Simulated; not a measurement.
**Mg_i (void) (+2) in a 128-atom cell of C (Fd-3m)**

Aim: the structure, spin and electronic states of Mg_i (void) in C (Fd-3m) with charge +2. The model is a cell of 128 host atoms with 1 Mg put in.

Main program and level: unnamed code; plane-wave PAW DFT, PBEsol; relaxation and single points of a defect supercell at fixed charge in a uniform background.

## (1) Starting point

The cell holds 129 atoms: 128 C and 1 Mg. Its edges and angles: a = 10.052 Å, b = 10.052 Å, c = 10.052 Å, α = 60.0°, β = 60.0°, γ = 60.0°. It derives from C (space group Fd-3m). Nearest the centre at fractional (0.188, 0.688, 0.688): Mg129 at 0.00 Å, C61 at 1.54 Å, C55 at 1.54 Å, C31 at 1.54 Å, C63 at 1.54 Å, C54 at 1.78 Å, C56 at 1.78 Å, C62 at 1.78 Å. The cell carries charge +2.

Screening for the image-charge correction: ε∞ = 5.87, ε0 = 5.87, from a response run on this crystal (DFPT, PBEsol) at that run's own cell.

The cell's shortest repeat is 10.1 Å.

## (2) Relaxation, PBEsol

Random displacements of about 0.05 Å break the site symmetry at the start, so that the relaxation can reach a distorted minimum if there is one. Forces are taken at one point at (¼, ¼, ¼). The cell holds 2 electrons fewer than the neutral one, with a uniform background that keeps it neutral on the whole.

File qp2.relax/input.yaml:

```yaml
crystal:
  lattice:
    - [0.0, 7.10752372, 7.10752372]
    - [7.10752372, 0.0, 7.10752372]
    - [7.10752372, 7.10752372, 0.0]
  atoms:
    - { symbol: C, position: [0.0, 0.0, 0.0] }
    - { symbol: C, position: [0.0625, 0.0625, 0.0625] }
[... 2 atom lines left out ...]
    - { symbol: C, position: [0.0, 0.0, 0.5] }
    - { symbol: C, position: [0.0625, 0.0625, 0.5625] }
    - { symbol: C, position: [0.0, 0.0, 0.75] }
[... 9 atom lines left out ...]
    - { symbol: C, position: [0.0, 0.5, 0.0] }
    - { symbol: C, position: [0.0625, 0.5625, 0.0625] }
[... 3 atom lines left out ...]
    - { symbol: C, position: [0.0625, 0.5625, 0.5625] }
    - { symbol: C, position: [0.0, 0.5, 0.75] }
    - { symbol: C, position: [0.0625, 0.5625, 0.8125] }
    - { symbol: C, position: [0.0, 0.75, 0.0] }
[... 3 atom lines left out ...]
    - { symbol: C, position: [0.0, 0.75, 0.5] }
    - { symbol: C, position: [0.0625, 0.8125, 0.5625] }
    - { symbol: C, position: [0.0, 0.75, 0.75] }
    - { symbol: C, position: [0.0625, 0.8125, 0.8125] }
[... 2 atom lines left out ...]
    - { symbol: C, position: [0.25, 0.0, 0.25] }
[... 1 atom line left out ...]
    - { symbol: C, position: [0.25, 0.0, 0.5] }
[... 1 atom line left out ...]
    - { symbol: C, position: [0.25, 0.0, 0.75] }
[... 1 atom line left out ...]
    - { symbol: C, position: [0.25, 0.25, 0.0] }
[... 5 atom lines left out ...]
    - { symbol: C, position: [0.25, 0.25, 0.75] }
    - { symbol: C, position: [0.3125, 0.3125, 0.8125] }
    - { symbol: C, position: [0.25, 0.5, 0.0] }
[... 3 atom lines left out ...]
    - { symbol: C, position: [0.25, 0.5, 0.5] }
    - { symbol: C, position: [0.3125, 0.5625, 0.5625] }
    - { symbol: C, position: [0.25, 0.5, 0.75] }
    - { symbol: C, position: [0.3125, 0.5625, 0.8125] }
    - { symbol: C, position: [0.25, 0.75, 0.0] }
[... 1 atom line left out ...]
    - { symbol: C, position: [0.25, 0.75, 0.25] }
    - { symbol: C, position: [0.3125, 0.8125, 0.3125] }
    - { symbol: C, position: [0.25, 0.75, 0.5] }
    - { symbol: C, position: [0.3125, 0.8125, 0.5625] }
    - { symbol: C, position: [0.25, 0.75, 0.75] }
    - { symbol: C, position: [0.3125, 0.8125, 0.8125] }
[... 14 atom lines left out ...]
    - { symbol: C, position: [0.5, 0.25, 0.75] }
[... 5 atom lines left out ...]
    - { symbol: C, position: [0.5, 0.5, 0.5] }
    - { symbol: C, position: [0.5625, 0.5625, 0.5625] }
    - { symbol: C, position: [0.5, 0.5, 0.75] }
[... 3 atom lines left out ...]
    - { symbol: C, position: [0.5, 0.75, 0.25] }
[... 1 atom line left out ...]
    - { symbol: C, position: [0.5, 0.75, 0.5] }
[... 1 atom line left out ...]
    - { symbol: C, position: [0.5, 0.75, 0.75] }
[... 6 atom lines left out ...]
    - { symbol: C, position: [0.8125, 0.0625, 0.5625] }
    - { symbol: C, position: [0.75, 0.0, 0.75] }
[... 10 atom lines left out ...]
    - { symbol: C, position: [0.8125, 0.5625, 0.0625] }
[... 6 atom lines left out ...]
    - { symbol: C, position: [0.75, 0.75, 0.0] }
[... 5 atom lines left out ...]
    - { symbol: C, position: [0.75, 0.75, 0.75] }
    - { symbol: C, position: [0.8125, 0.8125, 0.8125] }
    - { symbol: Mg, position: [0.1875, 0.6875, 0.6875] }
  host:
    repeats: [4, 4, 4]
    atoms:
      - { symbol: C, position: [0.0, 0.0, 0.0] }
      - { symbol: C, position: [0.25, 0.25, 0.25] }
total_charge: 2
basis:
  ecutwfc: 420
  xc_grid: 2
hamiltonian:
  xc: pbesol
  pseudopotentials: { kind: paw, paw: { folder: soft_1 }, xc_functional: pbe }
kpoints:
  mp_grid: { grid: [1, 1, 1], shift: [0.25, 0.25, 0.25] }
scf:
  occupations: { method: fixed }
  max_iter: 100
output:
  forces: true
  charged_corrections:
    epsilon: 5.87
    static_epsilon: 5.87
    defect_position: [0.1875, 0.6875, 0.6875]
relax:
  f_tol: 0.02
  max_steps: 80
  random_displacement: { amplitude: 0.05, seed: 9306 }
checkpoint:
  write: "../qp2.relax.run"
  compress: false
  write_wavefunctions: true
  write_every: 100000
```

Launch:

```bash
dft run input.yaml --threads 4 --pin off --max-ram 7536MiB --backend cpu --events-out ev --progress --plain --runs-dir out
```

Numbers of over 12 decimals in the logs are rounded to 6 here.

The program printed:

```text
[... repeated set-up lines and file paths are left out, and long positions are rounded to six places ...]
Engine: dft, aarch64-unknown-linux-gnu
Pseudopotentials: kind: paw
Pseudopotential: C, paw, valence charge 4, recommended cutoff 420 eV (normal), soft_1/C.paw
Pseudopotential: Mg, paw, valence charge 10, recommended cutoff 420 eV (normal), soft_1/Mg.paw
Functional definition: PBEsol
  exchange = pbesol_x
  correlation = pbesol_c
Crystal: 129 atoms, lattice volume = 718.100 Å³
Basis set: ecut = 420 eV, 14163 PW (Γ), exchange–correlation on 144×144×144 points (8 copies of the dense FFT grid, shifted against one another)
Bands: 389, of which v1, the nominal top of the filled ones, is band 260 counted from 1 (259 counted from 0)
Symmetry: 1 space group operations
k-points: 1
Non-local potential: C, projectors of the file, l = 0: 2, l = 1: 2, l = 2: 1
Non-local potential: Mg, projectors of the file, l = 0: 3, l = 1: 2, l = 2: 1
PAW form: soft (Blöchl's): semilocal exchange-correlation on the pseudo side does not see the compensation charge
PAW frozen core: C, regenerated for the run's functional, and the local potential with it (the file was generated under x = pbe(κ = 0.804, μ = 0.219515), c = pbe(β = 0.066725))
PAW frozen core: Mg, regenerated for the run's functional, and the local potential with it (the file was generated under x = pbe(κ = 0.804, μ = 0.219515), c = pbe(β = 0.066725))
PAW one-centre angular grid: C, 110 points (default); XC on 64 Gauss nodes
PAW one-centre angular grid: Mg, 110 points (default); XC on 64 Gauss nodes
Initial density: superposition of atomic densities (chi_scale 0.1, normalization cell, long waves kept (reshape's long-wave potential 0.32 eV rms))
Initial wavefunctions: pseudopotential atomic-orbital guess
Functional: x = pbesol(κ = 0.804, μ = 0.123457), c = pbesol(β = 0.046)
SCF iter   1: F=—  HF=-33527.139488 eV  |F-HF|=—  |Δ(HF+E_count)|=         —  Δρ=1.45e-1  dr2=1.19e2  ethr=3.10e-3  ⟨swp⟩=5.0  Hψ=1318  notcnv=0  defer=126
preconditioner: auto → Resta (q_TF=auto, 2.585 Å⁻¹)  ε∞=4.3  [insulator: Δε(μ)=2.933 eV  Ē_g=17.151 eV  n_scr=180 (ndim 8)  ℏωp=31.4 eV  f_vac=0.000  ε∞_Penn≈4.3]
SCF iter   2: F=—  HF=-33494.683582 eV  |F-HF|=—  |Δ(HF+E_count)|=    3.25e1  Δρ=7.77e-2  dr2=3.33e1  ethr=3.10e-3  ⟨swp⟩=3.0  Hψ=665  notcnv=0  defer=126
SCF iter   3: F=—  HF=-33481.931127 eV  |F-HF|=—  |Δ(HF+E_count)|=    1.28e1  Δρ=8.59e-3  dr2=3.83e-1  ethr=3.10e-3  ⟨swp⟩=4.0  Hψ=531  notcnv=0  defer=126
SCF iter   4: F=—  HF=-33481.980849 eV  |F-HF|=—  |Δ(HF+E_count)|=   4.97e-2  Δρ=2.93e-3  dr2=2.97e-2  ethr=7.36e-5  ⟨swp⟩=3.0  Hψ=529  notcnv=0  defer=127
SCF iter   5: F=—  HF=-33482.000397 eV  |F-HF|=—  |Δ(HF+E_count)|=   1.95e-2  Δρ=5.58e-4  dr2=1.63e-3  ethr=5.71e-6  ⟨swp⟩=2.0  Hψ=597  notcnv=0  defer=127
SCF iter   6: F=—  HF=-33482.000168 eV  |F-HF|=—  |Δ(HF+E_count)|=   2.29e-4  Δρ=1.09e-4  dr2=5.63e-5  ethr=3.14e-7  ⟨swp⟩=2.0  Hψ=525  notcnv=0  defer=127
SCF iter   7: F=-33482.000198 eV  HF=-33482.000199 eV  |F-HF|=4.50e-7  |Δ(HF+E_count)|=   3.11e-5  Δρ=2.46e-5  dr2=2.59e-6  ethr=1.92e-9  ⟨swp⟩=5.0  Hψ=1176  notcnv=0
SCF 1 converged in 7 iterations: F = -33482.000198 eV  dr2 = 2.59e-6
  greatest PAW one-centre occupation: 1.010 electrons in one spin orbital (limit 2), on the Mg atom at site 128 (counted from 0), in its partial waves of l = 1
relax step   1: F+E_penalty+E_count = -33482.00019848 eV  Δ(F+E_penalty+E_count) = +0.000e0 eV  max|allowed force component| = 1.336e1 eV/Å  Δτ_max = 0.0000 Å  (7 SCF iters, dr2 threshold 1.00e-5 eV, accepted)
[... the SCF cycles and remarks between the steps are left out from here to the last step ...]
relax step   2: F+E_penalty+E_count = -33492.55056930 eV  Δ(F+E_penalty+E_count) = -1.055e1 eV  max|allowed force component| = 7.134e0 eV/Å  Δτ_max = 0.1150 Å  (5 SCF iters, dr2 threshold 1.00e-4 eV, accepted)
relax step   3: F+E_penalty+E_count = -33496.26072884 eV  Δ(F+E_penalty+E_count) = -3.710e0 eV  max|allowed force component| = 4.715e-1 eV/Å  Δτ_max = 0.1434 Å  (5 SCF iters, dr2 threshold 1.00e-4 eV, accepted)
relax step   4: F+E_penalty+E_count = -33496.28211136 eV  Δ(F+E_penalty+E_count) = -2.138e-2 eV  max|allowed force component| = 1.148e-1 eV/Å  Δτ_max = 0.0131 Å  (4 SCF iters, dr2 threshold 1.39e-5 eV, accepted)
relax step   5: F+E_penalty+E_count = -33496.27358672 eV  Δ(F+E_penalty+E_count) = +8.525e-3 eV  max|allowed force component| = 1.246e-1 eV/Å  Δτ_max = 0.0122 Å  (5 SCF iters, dr2 threshold 8.24e-7 eV, rejected (line search))
relax step   6: F+E_penalty+E_count = -33496.28363448 eV  Δ(F+E_penalty+E_count) = -1.523e-3 eV  max|allowed force component| = 6.620e-2 eV/Å  Δτ_max = 0.0038 Å  (5 SCF iters, accepted)
SCF iter   1: F=—  HF=-33496.284525 eV  |F-HF|=—  |Δ(HF+E_count)|=         —  Δρ=2.48e-4  dr2=2.95e-4  ethr=4.74e-7  ⟨swp⟩=5.0  Hψ=736  notcnv=0  defer=127
SCF iter   2: F=—  HF=-33496.284444 eV  |F-HF|=—  |Δ(HF+E_count)|=   8.06e-5  Δρ=1.27e-4  dr2=5.90e-5  ethr=5.67e-8  ⟨swp⟩=2.0  Hψ=400  notcnv=0  defer=127
SCF iter   3: F=—  HF=-33496.283726 eV  |F-HF|=—  |Δ(HF+E_count)|=   7.18e-4  Δρ=2.03e-5  dr2=2.03e-6  ethr=1.13e-8  ⟨swp⟩=2.0  Hψ=524  notcnv=0  defer=124
SCF iter   4: F=-33496.283726 eV  HF=-33496.283726 eV  |F-HF|=2.39e-8  |Δ(HF+E_count)|=   4.27e-7  Δρ=4.12e-6  dr2=8.73e-8  ethr=1.92e-11  ⟨swp⟩=3.0  Hψ=1437  notcnv=0
SCF 7 converged in 4 iterations: F = -33496.283726 eV  dr2 = 8.73e-8
relax step   7: F+E_penalty+E_count = -33496.28372573 eV  Δ(F+E_penalty+E_count) = -9.126e-5 eV  max|allowed force component| = 1.819e-2 eV/Å  Δτ_max = 0.0040 Å  (4 SCF iters, accepted)
NSCF: frozen V_eff on 1 k-points
the band table was solved once a step of the walk had ended and its energy, with any forces and stress, was formed, with the checks that follow a solve (1872 applications of the Hamiltonian). They found nothing against the state; [...]
SCF converged after 4 iterations
Free energy (F): -33496.283726 eV
Harris-Foulkes:  -33496.283726 eV  (|F-HF|=2.39e-8)
Internal energy: -33496.283726 eV  (E = F + TS)
E sigma→0 (E₀):  -33496.283726 eV
Fermi energy:    13.560879 eV
--- Per-component energies (eV) ---
  E_band       = 2083.299927
  E_kinetic    = 11603.285995
  E_local      = -8701.650920  (includes V_loc(G=0)·N_el)
  E_nonlocal   = 3134.849304
  E_hartree    = 2312.037433
  E_xc         = -6093.256831
  E_vxc        = -7550.143791  (∫ρ·V_xc dr)
  E_paw        = -12581.560019  (= ΣΔE_a)
  E_vpaw       = -1027.117380  (= ΣTr[D̂ρ^β])
  E_aug_tail   = 0.002398  (compensation charges beyond the density's cutoff)
  E_ewald      = -23172.750810
  E_core_change = 2.759725  (= ΣΔE_core)
  E_smearing   = -0.000000  (= −TS)
  E_closure    = 0.000000  (closes the sum)
  E_deformation_potential = 44.292759  (in the stress; not in F)
  Σ components = -33496.283726   (vs F -33496.283726, Δ=0.00e0)
--- Forces (eV/Å), atoms counted from 1 ---
  atom   1  C      0.00369245    -0.00951465    -0.00961471
  atom   2  C     -0.00606893     0.00921107     0.00817851
  [... 27 atoms left out ...]
  atom  30  C     -0.00621793     0.00273966     0.00070227
  atom  31  C     -0.01081736    -0.00053277    -0.00727115
  atom  32  C     -0.00287020     0.01248682     0.01121703
  [... 21 atoms left out ...]
  atom  54  C     -0.00488057    -0.00678492     0.00392831
  atom  55  C      0.01066591    -0.01818927     0.00589702
  atom  56  C      0.00758012     0.00653138     0.01049436
  [... 4 atoms left out ...]
  atom  61  C     -0.00541477    -0.00242539    -0.01381426
  atom  62  C      0.00558145     0.00914056     0.00349402
  atom  63  C      0.01415571     0.01487926     0.00639204
  [... 65 atoms left out ...]
  atom 129  Mg    -0.00852921    -0.00317475    -0.00845254
  max |Σ_I F_I| component: 1.09e-4 eV/Å
--- Charged-cell corrections in eV (Makov–Payne, q = +2.000 e, ε = 5.870) ---
  F (periodic)     = -33496.283726  (uncorrected; the corrections below are reported, never added to it)
  E_corr1          = +1.582420  (monopole, q²α_M/2εL)
  F Makov-Payne    = -33494.701306  (F + E_corr1; no measured alignment; for a localised charge, not one spread in a band: unchecked)
  no potential alignment in this run, which stands beside a crystal: run the host's input off dft write-host-input, and read the two finished runs by dft place-levels (neither reads a slab, a wire or a sheet, whose cell leaves a vacuum)
--- Band table (eV) ---
  k-point 0: bands = ["-61.7059", "-28.7858", "-28.7777", "-28.7775", [... 381 left out ...] "24.6194", "24.7029", "24.7046", "24.7066"]
--- Relaxed structure (7 steps of the walk, 6 accepted, 0 SCFs on fresh bases) ---
  F+E_penalty+E_count = -33496.28372573 eV   max|allowed force component| = 1.819e-2 eV/Å
  atoms:
    - { symbol: C, position: [-3.7206530167736504e-5, 0.000349, 0.000542] }
    - { symbol: C, position: [0.062689, 0.062494, 0.062690] }
    [... 27 atoms left out ...]
    - { symbol: C, position: [0.053831, 0.821147, 0.553500] }
    - { symbol: C, position: [-0.021908, 0.757077, 0.757217] }
    - { symbol: C, position: [0.054086, 0.821553, 0.821711] }
    [... 21 atoms left out ...]
    - { symbol: C, position: [0.321700, 0.553250, 0.553527] }
    - { symbol: C, position: [0.257643, 0.477489, 0.757231] }
    - { symbol: C, position: [0.322106, 0.553520, 0.821706] }
    [... 4 atoms left out ...]
    - { symbol: C, position: [0.257603, 0.757053, 0.477762] }
    - { symbol: C, position: [0.322087, 0.821529, 0.553747] }
    - { symbol: C, position: [0.258141, 0.757589, 0.757713] }
    [... 65 atoms left out ...]
    - { symbol: Mg, position: [0.188075, 0.687502, 0.687751] }
```

Run time: 97 s. Hardware: 4 threads of Arm Neoverse V2, shared host; peak memory 1.9 GiB; 6 min of CPU time.

The steps of the relaxation:

```csv
step,energy less that of the first step (eV),largest force component (eV/Å)
1,0.0000,13.3596
2,-10.5504,7.1342
3,-14.2605,0.4715
4,-14.2819,0.1148
5,-14.2734,0.1246
6,-14.2834,0.0662
7,-14.2835,0.0182
```

Relaxation step 5 was tried and not accepted.

The atoms that moved most (Å, from the sites as typed, ahead of the random displacement, the mean shift of all atoms taken out):

```csv
atom,dx,dy,dz,length
C63,0.110,0.109,0.110,0.190
C55,-0.108,0.102,-0.108,0.184
C31,0.102,-0.108,-0.107,0.183
C61,-0.107,-0.107,0.102,0.183
C32,0.131,0.002,0.003,0.131
C62,0.003,0.003,0.130,0.131
C56,0.002,0.130,0.003,0.130
C24,-0.002,-0.002,-0.129,0.129
```

The largest force component ends at 0.0182 eV/Å, within the tolerance of 0.02 eV/Å. The energy fell by 14.28 eV, counted from the randomly displaced start.

Neighbours of Mg129 at the end:

```csv
atom,distance (Å)
C31,1.723
C61,1.723
C55,1.724
C63,1.724
C56,1.905
C32,1.905
C62,1.905
C24,1.908
C54,1.908
C30,1.908
```

(Part 1 of 2 ends here.)

[Logs are printed without paths, hosts, clocks, repeated set-up lines and the standing remarks that a program may print on its own settings, such as how far it seeks lower states.]

[Hosts, paths, dates, database ids (printed as entryN), source tags and the programs' standing remarks are cut or masked in the printed files.]

[A defect's name tells the site on which it was built; relaxed atoms can leave that site.]

[For some hosts the program warned that the k-mesh of the response run may be too coarse for force constants and the static dielectric constant; such warnings are not shown here.]
